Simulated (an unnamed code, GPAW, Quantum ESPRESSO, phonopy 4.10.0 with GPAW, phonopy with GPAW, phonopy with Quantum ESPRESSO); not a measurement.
## Si: heat capacity C_V against temperature, fitted and tested on a withheld row

System: Si, 1 Si in the cell, space group P6/mmm. Cell as run: a = 2.622, b = 2.622, c = 2.459 Å, angles 90.0, 90.0, 120.0°, 1 atoms.

Method: DFT LDA, scalar-relativistic, plane waves, GPAW PAW setups (phonopy 4.10.0 with GPAW 26.7.0). Settings shared by all rows: cutoff 500 eV, smearing width 0.1 eV, 5×5×5 k-mesh, own relaxed cell on, 3×3×3 supercell, displacement 0.01 Å, n displaced cells 1. These are harmonic frequencies at zero temperature: anharmonic shifts and linewidths and thermal expansion are left out. The q mesh stands for a supercell only 7.4 Å across, so branches between the solved wavevectors are rough. The structure comes from a database and need not be the phase that is stable at ambient conditions.

Harmonic thermodynamic functions per atom, summed by phonopy over a mesh off the zone centre; melting is ignored.

Results; the value marked ? is withheld:

| temperature (K) | heat capacity C_V (J/mol-atom/K) |
| --- | --- |
| 0 | 0.00 |
| 50 | 3.93 |
| 100 | 12.09 |
| 200 | 19.96 |
| 300 | ? |
| 400 | 23.50 |
| 500 | 24.00 |
| 600 | 24.28 |
| 700 | 24.46 |
| 800 | 24.57 |
| 900 | 24.65 |
| 1000 | 24.70 |

Fit the rows given and predict the heat capacity C_V at temperature = 300 K.

**Law.** At high temperature the harmonic heat capacity approaches 3R as C_V = 3R (1 − Θ²/20T² + b/T⁴), a parabola in 1/T², with Θ the second-moment Debye temperature. Only rows above 0.85 × 3R are used. In symbols, C_V = c0 + c1 w + c2 w², w = 10⁴/T², with heat capacity C_V in J/mol-atom/K.

**Fit.** Least squares on 7 rows gives c0 = 24.9472, c1 = -24.5295 and c2 = 21.8727.

| temperature (K) | w | computed | fit | computed − fit |
| --- | --- | --- | --- | --- |
| 400 | 0.0625 | 23.50 | 23.500 | 0.000 |
| 500 | 0.04 | 24.00 | 24.001 | -0.001 |
| 600 | 0.027778 | 24.28 | 24.283 | -0.003 |
| 700 | 0.020408 | 24.46 | 24.456 | 0.004 |
| 800 | 0.015625 | 24.57 | 24.569 | 0.001 |
| 900 | 0.012346 | 24.65 | 24.648 | 0.002 |
| 1000 | 0.01 | 24.70 | 24.704 | -0.004 |

The intercept, 24.95, stands against 3R = 24.94 J/(mol K). From the linear term, Θ = √(−20 × 10⁴ c1 / c0) = 443 K.

**Prediction.** At temperature = 300 K, w = 0.11111, so the law predicts 22.492 J/mol-atom/K. The computed value is 22.48 J/mol-atom/K, 0.012 below the prediction (0.1 % of it). The row lies beyond the fitted rows, so this is an extrapolation. The miss is 4.4 times the rms residual of the fit, 0.003.

The run (GPAW, forces on displaced supercells, LDA, Si, 1 atom in the unit cell, k-mesh 5×5×5, supercell 3×3×3) took 18 min on 4 MPI ranks of Intel Xeon at 2.50GHz (Skylake/Cascade Lake), shared host.

[Hosts, paths, dates, database ids (printed as entryN), source tags and the programs' standing remarks are cut or masked in the printed files.]

[This study's Quantum ESPRESSO runs used version 7.5.]
